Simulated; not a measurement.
**YAl3 with a Al vacancy: spectral function in the small cell's zone**

Aim: the bands of YAl3 with a Al vacancy unfolded onto the small cell's zone, to see what the defect does to them.

Main program and level: unnamed code; DFT, r2SCAN, plane-wave PAW, default files, scalar-relativistic.

### 1. The host crystal

The structure is cubic, space group Pm-3m (No. 221). The conventional cell has a = 4.240 Å, b = 4.240 Å, c = 4.240 Å, α = 90.00°, β = 90.00°, γ = 90.00°. Nearest to Y lie 12 Al at 3.00 Å. Nearest to Al lie 8 Al at 3.00 Å and 4 Y at 3.00 Å. Farther neighbours are not listed.

### 2. The host crystal

The perfect host is the reference for the supercell.

File input.yaml:

```yaml
crystal:
  lattice:
    - [4.24003056, 0.0, 0.0]
    - [0.0, 4.24003056, 0.0]
    - [0.0, 0.0, 4.24003056]
  atoms:
    - { symbol: "Y", position: [0.0, 0.0, 0.0] }
    - { symbol: Al, position: [0.5, 0.0, 0.5] }
    - { symbol: Al, position: [0.5, 0.5, 0.0] }
    - { symbol: Al, position: [0.0, 0.5, 0.5] }
kpoints:
  mp_grid: { grid: [10, 10, 10] }
  band_path:
    path:
      - [[0.0, 0.0, 0.0], [0.0, 0.5, 0.0], [0.5, 0.5, 0.0], [0.0, 0.0, 0.0], [0.5, 0.5, 0.5], [0.0, 0.5, 0.0]]
      - [[0.5, 0.5, 0.5], [0.5, 0.5, 0.0]]
    npoints: 11
scf:
  occupations: { method: fermi_dirac, width: 0.05 }
  n_extra_bands: 12
hamiltonian:
  xc: r2scan
  pseudopotentials: { kind: paw }
output:
  forces: true
  stress: true
  dos:
    projected: true
    de: 0.05
    e_range: [-30, 12]
    nscf_kmesh: { grid: [14, 14, 14] }
  fatbands: true
```

The run is started by

```console
> dft run input.yaml --threads 4 --pin off --max-ram 10240MiB --backend cpu --events-out ev --progress --plain --runs-dir out
```

Numbers of over 12 decimals in the logs are rounded to 6 here.

What it wrote:

```text
scf.n_extra_bands = 12 over 10 filled bands (N_el = 20.0): the run solves 22 bands
Engine: dft, aarch64-unknown-linux-gnu
Pseudopotentials: kind: paw
Pseudopotential: Y, paw, valence charge 11, recommended cutoff 500 eV (meta_gga), Y.paw
Pseudopotential: Al, paw, valence charge 3, recommended cutoff 500 eV (meta_gga), Al.paw
Functional definition: r2SCAN
  parameter k0 = 0.174
  parameter k1 = 0.065
  parameter a1 = 4.9479
  exchange = r2scan_x(k0 = k0, k1 = k1, a1 = a1)
  correlation = r2scan_c
Crystal: 4 atoms, lattice volume = 76.227 Å³
Basis set: ecut = 500 eV, 1935 PW (Γ), exchange–correlation on 128×128×128 points (64 copies of the dense FFT grid, shifted against one another)
Bands: 22, of which v1, the nominal top of the filled ones, is band 10 counted from 1 (9 counted from 0)
Symmetry: 48 space group operations
Space group: Pm-3m (ITA 221), of the structure as read, at distance tolerance 4.2e-5 Å
k-points: 56 of 1000
Non-local potential: Y, projectors of the file, l = 0: 3, l = 1: 2, l = 2: 2, l = 3: 1
Non-local potential: Al, projectors of the file, l = 0: 2, l = 1: 2, l = 2: 1
PAW form: soft (Blöchl's): semilocal exchange-correlation on the pseudo side does not see the compensation charge
PAW frozen core: Y, regenerated for the run's functional (the file was generated under x = pbe(κ = 0.804, μ = 0.219515), c = pbe(β = 0.066725))
PAW frozen core: Al, regenerated for the run's functional (the file was generated under x = pbe(κ = 0.804, μ = 0.219515), c = pbe(β = 0.066725))
PAW one-centre angular grid: Y, 590 points (default); XC on 160 Gauss nodes
PAW one-centre angular grid: Al, 302 points (default); XC on 160 Gauss nodes
Initial density: superposition of atomic densities (neutral atoms: chi_scale 0, normalization atom), corrected by the library's trained network
Initial wavefunctions: pseudopotential atomic-orbital guess
Functional: x = r2scan, c = r2scan; τ floored in thin density (d = 2e-4 eV/Å³)
SCF iter   1: F=—  HF=-5482.656793 eV  |F-HF|=—  |Δ(HF+E_count)|=         —  Δρ=4.28e-3  dr2=1.78e-2  dr2_τ=1.80e-2  ethr=1.77e-3  ⟨swp⟩=5.1  Hψ=6451  notcnv=0  defer=63
preconditioner: auto → Kerker (q_TF=auto, 2.183 Å⁻¹)  [metal: Δε(μ)=0.056 eV  Ē_g=9.187 eV  σ=0.050 eV  W_gap=0.26  n_scr=18 (ndim 8)  ℏωp=14.7 eV  f_vac=0.000  D(μ)=0.83/eV (n_scr^D=0)]
SCF iter   2: F=—  HF=-5482.740555 eV  |F-HF|=—  |Δ(HF+E_count)|=   8.38e-2  Δρ=3.02e-3  dr2=7.92e-3  dr2_τ=6.56e-5  ethr=8.91e-5  ⟨swp⟩=2.0  Hψ=2620  notcnv=0  defer=252
SCF iter   3: F=—  HF=-5482.740113 eV  |F-HF|=—  |Δ(HF+E_count)|=   4.41e-4  Δρ=4.79e-4  dr2=2.74e-4  dr2_τ=7.57e-5  ethr=3.96e-5  ⟨swp⟩=2.0  Hψ=1681  notcnv=0  defer=252
SCF iter   4: F=—  HF=-5482.740280 eV  |F-HF|=—  |Δ(HF+E_count)|=   1.67e-4  Δρ=1.89e-4  dr2=4.63e-5  dr2_τ=4.44e-7  ethr=1.37e-6  ⟨swp⟩=2.8  Hψ=1597  notcnv=0  defer=252
SCF iter   5: F=—  HF=-5482.740295 eV  |F-HF|=—  |Δ(HF+E_count)|=   1.53e-5  Δρ=5.53e-5  dr2=1.90e-6  dr2_τ=5.26e-7  ethr=2.31e-7  ⟨swp⟩=2.0  Hψ=1313  notcnv=0  defer=252
SCF iter   6: F=—  HF=-5482.740296 eV  |F-HF|=—  |Δ(HF+E_count)|=   1.32e-6  Δρ=2.70e-5  dr2=6.20e-7  dr2_τ=8.45e-9  ethr=9.49e-9  ⟨swp⟩=2.2  Hψ=1261  notcnv=0  defer=252
SCF iter   7: F=-5482.740297 eV  HF=-5482.740297 eV  |F-HF|=1.05e-8  |Δ(HF+E_count)|=   6.73e-7  Δρ=4.39e-6  dr2=2.10e-8  dr2_τ=3.11e-9  ethr=5.00e-10  ⟨swp⟩=7.9  Hψ=6694  notcnv=0
SCF 1 converged in 7 iterations: F = -5482.740297 eV  dr2 = 2.10e-8
  greatest PAW one-centre occupation: 0.995 electrons in one spin orbital (limit 2), on the Y atom at site 0 (counted from 0), in its partial waves of l = 0
NSCF: frozen V_eff on 68 k-points
NSCF: frozen V_eff on 120 k-points
SCF converged after 7 iterations
Free energy (F): -5482.740297 eV
Harris-Foulkes:  -5482.740297 eV  (|F-HF|=1.05e-8)
Internal energy: -5482.732742 eV  (E = F + TS)
E sigma→0 (E₀):  -5482.736519 eV
Entropy (-TS):   -0.007555 eV (-1.889 meV/atom)
Fermi energy:    9.218651 eV
--- Per-component energies (eV) ---
  E_band       = -85.500457
  E_kinetic    = 376.447125
  E_local      = -690.606405  (includes V_loc(G=0)·N_el)
  E_nonlocal   = 79.179737
  E_hartree    = 255.294399
  E_xc         = -279.065756
  E_vxc        = -316.501407  (∫ρ·V_xc dr)
  E_paw        = -4261.331198  (= ΣΔE_a)
  E_vpaw       = -60.177253  (= ΣTr[D̂ρ^β])
  E_aug_tail   = 0.000001  (compensation charges beyond the density's cutoff)
  E_vtau       = 15.571488  (kinetic-family band-sum trace: ∫τ·v_τ [+ j·A + Jᵃ·Aᵃ] dr)
  E_ewald      = -962.316367
  E_core_change = -0.334278  (= ΣΔE_core)
  E_smearing   = -0.007555  (= −TS)
  E_closure    = -0.000000  (closes the sum)
  Σ components = -5482.740297   (vs F -5482.740297, Δ=0.00e0)
--- Forces (eV/Å), atoms counted from 1 ---
  atom   1  Y     -0.00000000    -0.00000000     0.00000000
  atom   2  Al    -0.00000000    -0.00000000    -0.00000000
  atom   3  Al    -0.00000000    -0.00000000    -0.00000000
  atom   4  Al     0.00000000     0.00000000    -0.00000000
  max |Σ_I F_I| component: 1.66e-30 eV/Å
--- Stress (GPa, compression-positive) ---
        0.176373       0.000000       0.000000
        0.000000       0.176373       0.000000
        0.000000       0.000000       0.176373
  P = ⅓ Tr σ = 0.1764 GPa (1.764 kbar)
--- Band table (eV; the first three rows and the last of 56) ---
  k-point 0: bands = [... 6 lower, 6.2062, 7.5293, 7.5293, 7.5293, 11.0469, 11.0469, 11.0469, 11.0881, ... 8 higher]
  k-point 1: bands = [... 6 lower, 6.2816, 7.5091, 7.5091, 7.8843, 10.9010, 10.9010, 11.0917, 11.4631, ... 8 higher]
  k-point 2: bands = [... 6 lower, 6.5028, 7.4494, 7.4494, 8.5188, 10.6517, 10.6517, 11.2164, 11.8191, ... 8 higher]
  k-point 55: bands = [... 6 lower, 4.0599, 4.7733, 6.6914, 6.6914, 6.6914, 11.1376, 13.3168, 13.3168, ... 8 higher]
```

Run time: 7.1 s. Hardware: 4 threads of Arm Neoverse V2, shared host; peak memory 0.53 GiB; 26 s of CPU time.

This step gave:

- free energy: -5482.7403 eV
- energy at zero smearing: -5482.7365 eV
- smearing term TS: 0.007555 eV
- Fermi energy: 9.219 eV
- symmetry operations: 48
- pressure: 0.1764 GPa
- zero of energy: Fermi level
- share of occupied states in no projected shell: 0.0058 of the occupied states in the window
- DOS at the Fermi level: 1.194 states/eV/cell

Electronic bands along the path, in eV, zero at the Fermi level; # counts the bands kept:

```
          point     #3     #4     #5     #6     #7    #8    #9   #10
              Γ  -3.01  -1.69  -1.69  -1.69   1.83  1.83  1.83  1.87
0.45 of the way  -2.63  -1.79  -1.79  -0.50   1.38  1.38  2.04  2.29
              X  -1.96  -1.96  -1.76   0.30   1.22  1.22  1.67  2.39
0.45 of the way  -3.73  -2.46  -1.59   0.03   1.08  1.31  2.85  3.01
              M  -5.42  -4.31  -0.70  -0.70   1.03  1.59  3.13  3.21
0.45 of the way  -4.83  -1.85  -1.57   0.03   0.06  1.53  3.30  3.68
              Γ  -3.01  -1.69  -1.69  -1.69   1.83  1.83  1.83  1.87
0.55 of the way  -4.58  -3.79  -1.57  -1.57   0.48  2.79  2.79  3.13
              R  -5.16  -4.44  -2.53  -2.53  -2.53  1.92  4.10  4.10
0.55 of the way  -3.95  -2.64  -2.28  -1.77   0.40  3.03  3.25  3.69
              X  -1.96  -1.96  -1.76   0.30   1.22  1.22  1.67  2.39
      jump to R  -5.16  -4.44  -2.53  -2.53  -2.53  1.92  4.10  4.10
0.45 of the way  -5.28  -3.45  -2.46  -1.89  -1.89  2.93  3.96  4.58
              M  -5.42  -4.31  -0.70  -0.70   1.03  1.59  3.13  3.21
```

Of the projections kept (Y s, Y d, Al s, Al p, not projected), the largest for each band there; the rest of the weight can lie on other orbitals:

```csv
point,#3,#4,#5,#6,#7,#8,#9,#10
Γ,Y d 0.62,Al p 0.97,Al p 0.97,Al p 0.97,Y d 0.90,Y d 0.90,Y d 0.90,Y s 0.44
X,Al p 0.61,Al p 0.61,Y d 0.64,Al s 0.98,Al p 0.93,Al p 0.93,not projected 0.36,Y d 0.96
M,Al s 0.52,Al p 0.69,Y d 0.54,Y d 0.54,Al p 0.95,Al p 0.46,Y d 0.70,Al p 0.45
Γ,Y d 0.62,Al p 0.97,Al p 0.97,Al p 0.97,Y d 0.90,Y d 0.90,Y d 0.90,Y s 0.44
R,Al s 0.55,Al p 1.00,Al p 0.94,Al p 0.94,Al p 0.94,Y s 0.97,Y d 0.99,Y d 0.99
X,Al p 0.61,Al p 0.61,Y d 0.64,Al s 0.98,Al p 0.93,Al p 0.93,not projected 0.36,Y d 0.96
```

Simulated valence spectra by photon energy, shown to 13 eV, since a deeper line would dwarf them at some energies; the 100 % can be that line's tail at the edge; this run's widths, added to any smearing of the DOS itself: Gaussian 0.15 eV, Lorentzian 0.2 eV. Table of intensity by binding energy, zero at the Fermi level; values in % of the maximum within 13 eV:

```
binding energy (eV)  21.2 eV  60 eV  900 eV  1486.7 eV  5950 eV
               -1.0     1.51   1.51    1.72       1.85     1.21
               -0.5     3.26   2.99    3.47       3.66     2.15
                0.0     25.0   20.7    25.2       26.1     13.9
                0.5     50.5   40.1    49.3       50.3     24.4
                1.0     51.4   44.0    50.8       51.6     24.8
                1.5     77.5   72.6    76.8       77.1     34.9
                2.0     88.6   97.7    91.8       92.2     43.8
                2.5     48.3   73.3    59.0       61.7     39.1
                3.0     38.5   57.9    51.6       56.9     44.9
                3.5     33.0   53.4    48.4       55.0     48.0
                4.0     28.3   44.6    44.6       52.3     48.6
                4.5     30.3   52.4    53.4       64.3     63.9
                5.0     36.7   69.8    71.4       88.0     92.6
                5.5     24.8   61.5    56.5       70.9     80.9
                6.0     14.3   40.8    35.2       44.4     53.4
                6.5     11.9   32.4    28.1       35.3     42.4
                7.0     14.0   35.2    31.0       38.6     43.7
                7.5     11.2   37.7    31.9       40.9     49.0
                8.0     7.55   38.8    31.9       42.7     57.5
                8.5     4.26   27.6    23.4       32.3     48.0
                9.0     2.61   20.2    18.2       25.8     41.4
                9.5     1.57   12.9    12.7       18.5     31.3
               10.0    0.571   3.50    3.76       5.45     8.98
               10.5    0.290   1.13    1.34       1.90     2.70
               11.0    0.222  0.760    1.01       1.45     1.96
               11.5        -  0.593   0.887       1.29     1.71
               12.0        -  0.497   0.833       1.23     1.62
               12.5        -  0.438   0.816       1.22     1.61
```

The spectra weight each projected shell by its atomic cross section (Dirac–Hartree–Slater) and angular factor, for linear light with the analyser at 10° from the polarisation. Broadening, on top of any smearing of the DOS itself: a Gaussian of 0.15 eV and a Lorentzian of 0.2 eV plus 0 times the binding energy (full widths), Fermi edge at 300 K. Curves are cut 10 eV under the photon energy, above any shell that the free atom's threshold puts out of reach, or at the lower edge of the window: 11.2 eV at 21.2 eV, 24.4 eV at 60 eV, 24.4 eV at 900 eV, 24.4 eV at 1486.7 eV and 24.4 eV at 5950 eV. Dipole terms alone, which is rough above 3 keV; no background, satellites or final-state effects.

How the area divides among the shells (%):

```csv
shell,21.2 eV,60 eV,900 eV,1486.7 eV,5950 eV
Y 4p,0.0,44.3,79.2,84.4,89.2
Y 4d,92.4,7.7,10.2,6.5,1.5
Al 3s,5.5,18.8,7.6,7.1,7.5
Al 3p,1.6,28.5,2.4,1.3,0.3
```

At the Fermi level the DOS is 1.19 states/eV a cell, and on the broadened curves Al 3p holds 47 % of the total there.

### 3. Relaxing the atoms

System of this step: Y8Al23. The cell holds 31 atoms: 8 Y and 23 Al. Cell: a = 8.480 Å, b = 8.480 Å, c = 8.480 Å, α = 90.0°, β = 90.0°, γ = 90.0°. It derives from YAl3. How the cell was made: vacancy; removed: Al. Nearest the centre at fractional (0.750, 0.250, 0.000): Al28 at 3.00 Å, Y5 at 3.00 Å, Y7 at 3.00 Å, Al15 at 3.00 Å, Al13 at 3.00 Å, Al29 at 3.00 Å, Y1 at 3.00 Å, Al24 at 3.00 Å.

Atoms near a foreign or missing neighbour move off the ideal sites, so they are relaxed first.

File input.yaml:

```yaml
crystal:
  lattice:
    - [8.48006112, 0.0, 0.0]
    - [0.0, 8.48006112, 0.0]
    - [0.0, 0.0, 8.48006112]
  atoms:
    - { symbol: "Y", position: [0.0, 0.0, 0.0] }
    - { symbol: "Y", position: [0.0, 0.0, 0.5] }
    - { symbol: "Y", position: [0.0, 0.5, 0.0] }
    - { symbol: "Y", position: [0.0, 0.5, 0.5] }
    - { symbol: "Y", position: [0.5, 0.0, 0.0] }
    - { symbol: "Y", position: [0.5, 0.0, 0.5] }
    - { symbol: "Y", position: [0.5, 0.5, 0.0] }
    - { symbol: "Y", position: [0.5, 0.5, 0.5] }
    - { symbol: Al, position: [0.25, 0.0, 0.25] }
    - { symbol: Al, position: [0.25, 0.0, 0.75] }
    - { symbol: Al, position: [0.25, 0.5, 0.25] }
    - { symbol: Al, position: [0.25, 0.5, 0.75] }
    - { symbol: Al, position: [0.75, 0.0, 0.25] }
    - { symbol: Al, position: [0.75, 0.0, 0.75] }
    - { symbol: Al, position: [0.75, 0.5, 0.25] }
    - { symbol: Al, position: [0.75, 0.5, 0.75] }
    - { symbol: Al, position: [0.25, 0.25, 0.0] }
    - { symbol: Al, position: [0.25, 0.25, 0.5] }
    - { symbol: Al, position: [0.25, 0.75, 0.0] }
    - { symbol: Al, position: [0.25, 0.75, 0.5] }
    - { symbol: Al, position: [0.75, 0.25, 0.5] }
    - { symbol: Al, position: [0.75, 0.75, 0.0] }
    - { symbol: Al, position: [0.75, 0.75, 0.5] }
    - { symbol: Al, position: [0.0, 0.25, 0.25] }
    - { symbol: Al, position: [0.0, 0.25, 0.75] }
    - { symbol: Al, position: [0.0, 0.75, 0.25] }
    - { symbol: Al, position: [0.0, 0.75, 0.75] }
    - { symbol: Al, position: [0.5, 0.25, 0.25] }
    - { symbol: Al, position: [0.5, 0.25, 0.75] }
    - { symbol: Al, position: [0.5, 0.75, 0.25] }
    - { symbol: Al, position: [0.5, 0.75, 0.75] }
kpoints:
  mp_grid: { grid: [4, 4, 4] }
scf:
  occupations: { method: fermi_dirac, width: 0.05 }
  n_extra_bands: 31
hamiltonian:
  xc: r2scan
  pseudopotentials: { kind: paw }
output:
  forces: true
relax:
  f_tol: 0.04
  max_steps: 40
```

What it wrote:

```text
[...]
Crystal: 31 atoms, lattice volume = 609.813 Å³
Basis set: ecut = 500 eV, 15515 PW (Γ), exchange–correlation on 256×256×256 points (64 copies of the dense FFT grid, shifted against one another)
Bands: 110, of which v1, the nominal top of the filled ones, is band 79 counted from 1 (78 counted from 0)
Symmetry: 16 space group operations
[...]
k-points: 18 of 64
[...]
SCF iter   1: F=—  HF=-43319.391215 eV  |F-HF|=—  |Δ(HF+E_count)|=         —  Δρ=4.21e-3  dr2=1.76e-1  dr2_τ=1.31e-1  ethr=1.77e-3  ⟨swp⟩=7.4  Hψ=9067  notcnv=0  defer=92
[...]
SCF iter   6: F=-43320.032798 eV  HF=-43320.032799 eV  |F-HF|=1.53e-6  |Δ(HF+E_count)|=   1.36e-5  Δρ=2.37e-5  dr2=1.08e-5  dr2_τ=3.66e-7  ethr=2.55e-8  ⟨swp⟩=4.0  Hψ=5186  notcnv=0
SCF 1 converged in 6 iterations: F = -43320.032798 eV  dr2 = 1.08e-5
[...]
relax step   1: F+E_penalty+E_count = -43320.03279787 eV  Δ(F+E_penalty+E_count) = +0.000e0 eV  max|allowed force component| = 3.689e-2 eV/Å  Δτ_max = 0.0000 Å  (6 SCF iters, dr2 threshold 4.00e-5 eV, accepted)
[...]
iter 1 solved again at ethr=6.84e-9 eV; its pass at ethr=3.10e-3 eV (dr2=1.07e-5 eV) is discarded
[...]
SCF iter   4: F=-43320.032802 eV  HF=-43320.032802 eV  |F-HF|=6.98e-9  |Δ(HF+E_count)|=   3.61e-9  Δρ=9.02e-7  dr2=8.55e-9  dr2_τ=3.28e-9  ethr=6.37e-11  ⟨swp⟩=4.3  Hψ=5684  notcnv=0
SCF 2 converged in 4 iterations: F = -43320.032802 eV  dr2 = 8.55e-9
relax step   2: F+E_penalty+E_count = -43320.03280166 eV  Δ(F+E_penalty+E_count) = -3.793e-6 eV  max|allowed force component| = 3.716e-2 eV/Å  Δτ_max = 0.0000 Å  (4 SCF iters, accepted)
[...]
SCF iter   2: F=-43320.032802 eV  HF=-43320.032802 eV  |F-HF|=2.98e-10  |Δ(HF+E_count)|=   8.60e-9  Δρ=6.36e-7  dr2=5.26e-9  dr2_τ=7.66e-11  ethr=5.38e-12  ⟨swp⟩=3.0  Hψ=4209  notcnv=0
SCF 3 converged in 2 iterations: F = -43320.032802 eV  dr2 = 5.26e-9
SCF converged after 2 iterations
Free energy (F): -43320.032802 eV
[...]
Internal energy: -43319.944479 eV  (E = F + TS)
E sigma→0 (E₀):  -43319.988640 eV
Entropy (-TS):   -0.088323 eV (-2.849 meV/atom)
Fermi energy:    8.759613 eV
[...]
--- Forces (eV/Å), atoms counted from 1 ---
  atom   1  Y     -0.03001137     0.03001137     0.00000000
  atom   2  Y     -0.03681438     0.03681438     0.00000000
  atom   3  Y     -0.03001137    -0.03001137     0.00000000
  atom   4  Y     -0.03681438    -0.03681438     0.00000000
  atom   5  Y      0.03001137     0.03001137     0.00000000
  atom   6  Y      0.03681438     0.03681438     0.00000000
  atom   7  Y      0.03001137    -0.03001137     0.00000000
  atom   8  Y      0.03681438    -0.03681438     0.00000000
  atom   9  Al     0.00000000     0.00397830    -0.02313401
  atom  10  Al     0.00000000     0.00397830     0.02313401
  atom  11  Al     0.00000000    -0.00397830    -0.02313401
  atom  12  Al     0.00000000    -0.00397830     0.02313401
  atom  13  Al     0.00000000     0.01490491     0.03716529
  atom  14  Al    -0.00000000     0.01490491    -0.03716529
  atom  15  Al     0.00000000    -0.01490491     0.03716529
  atom  16  Al     0.00000000    -0.01490491    -0.03716529
  atom  17  Al     0.00000000     0.00000000     0.00000000
  atom  18  Al     0.00000000    -0.00000000     0.00000000
  atom  19  Al     0.00000000    -0.00000000     0.00000000
  atom  20  Al    -0.00000000     0.00000000     0.00000000
  atom  21  Al     0.00000000    -0.00000000     0.00000000
  atom  22  Al     0.00000000    -0.00000000     0.00000000
  atom  23  Al     0.00000000     0.00000000     0.00000000
  atom  24  Al    -0.01490491     0.00000000     0.03716529
  atom  25  Al    -0.01490491     0.00000000    -0.03716529
  atom  26  Al    -0.00397830     0.00000000    -0.02313401
  atom  27  Al    -0.00397830     0.00000000     0.02313401
  atom  28  Al     0.01490491    -0.00000000     0.03716529
  atom  29  Al     0.01490491     0.00000000    -0.03716529
  atom  30  Al     0.00397830     0.00000000    -0.02313401
  atom  31  Al     0.00397830     0.00000000     0.02313401
  max |Σ_I F_I| component: 1.13e-17 eV/Å
--- Relaxed structure (2 steps of the walk, 2 accepted, 0 SCFs on fresh bases) ---
  F+E_penalty+E_count = -43320.03280166 eV   max|allowed force component| = 3.716e-2 eV/Å
  atoms:
    - { symbol: Y, position: [0.0, 0.0, 0.0] }
    - { symbol: Y, position: [0.0, 0.0, 0.5] }
    - { symbol: Y, position: [0.0, 0.5, 0.0] }
    - { symbol: Y, position: [0.0, 0.5, 0.5] }
    - { symbol: Y, position: [0.5, 0.0, 0.0] }
    - { symbol: Y, position: [0.5, 0.0, 0.5] }
    - { symbol: Y, position: [0.5, 0.5, 0.0] }
    - { symbol: Y, position: [0.5, 0.5, 0.5] }
    - { symbol: Al, position: [0.25, 0.0, 0.25] }
    - { symbol: Al, position: [0.25, 0.0, 0.750000] }
    - { symbol: Al, position: [0.25, 0.5, 0.25] }
    - { symbol: Al, position: [0.25, 0.5, 0.750000] }
    - { symbol: Al, position: [0.750000, 0.0, 0.25] }
    - { symbol: Al, position: [0.750000, 0.0, 0.750000] }
    - { symbol: Al, position: [0.750000, 0.5, 0.25] }
    - { symbol: Al, position: [0.750000, 0.5, 0.750000] }
    - { symbol: Al, position: [0.25, 0.25, 0.0] }
    - { symbol: Al, position: [0.25, 0.25, 0.5] }
    - { symbol: Al, position: [0.25, 0.750000, 0.0] }
    - { symbol: Al, position: [0.25, 0.750000, 0.5] }
    - { symbol: Al, position: [0.750000, 0.25, 0.5] }
    - { symbol: Al, position: [0.750000, 0.750000, 0.0] }
    - { symbol: Al, position: [0.750000, 0.750000, 0.5] }
    - { symbol: Al, position: [0.0, 0.25, 0.25] }
    - { symbol: Al, position: [0.0, 0.25, 0.750000] }
    - { symbol: Al, position: [0.0, 0.750000, 0.25] }
    - { symbol: Al, position: [0.0, 0.750000, 0.750000] }
    - { symbol: Al, position: [0.5, 0.25, 0.25] }
    - { symbol: Al, position: [0.5, 0.25, 0.750000] }
    - { symbol: Al, position: [0.5, 0.750000, 0.25] }
    - { symbol: Al, position: [0.5, 0.750000, 0.750000] }
```

It took 63 s on 4 threads; peak memory 3.7 GiB.

This run has no spin polarisation although its electron count is odd.

No atom moved by 0.005 Å in the relaxation.

Numbers from this step:

```yaml
free_energy: -43320.0328 eV
energy_at_zero_smearing: -43319.9886 eV
smearing_term_ts: 0.08832 eV
fermi_energy: 8.760 eV
symmetry_operations: 16
```

[end of part 1 of 3]

[Logs are printed without paths, hosts, clocks, repeated set-up lines and the standing remarks that a program may print on its own settings, such as how far it seeks lower states.]

[Hosts, paths, dates, database ids (printed as entryN), source tags and the programs' standing remarks are cut or masked in the printed files.]

[Maps of the electrostatic potential energy from the program leave out the sawtooth potential of an applied field or a dipole correction, so their vacuum need not be flat; work functions include it.]
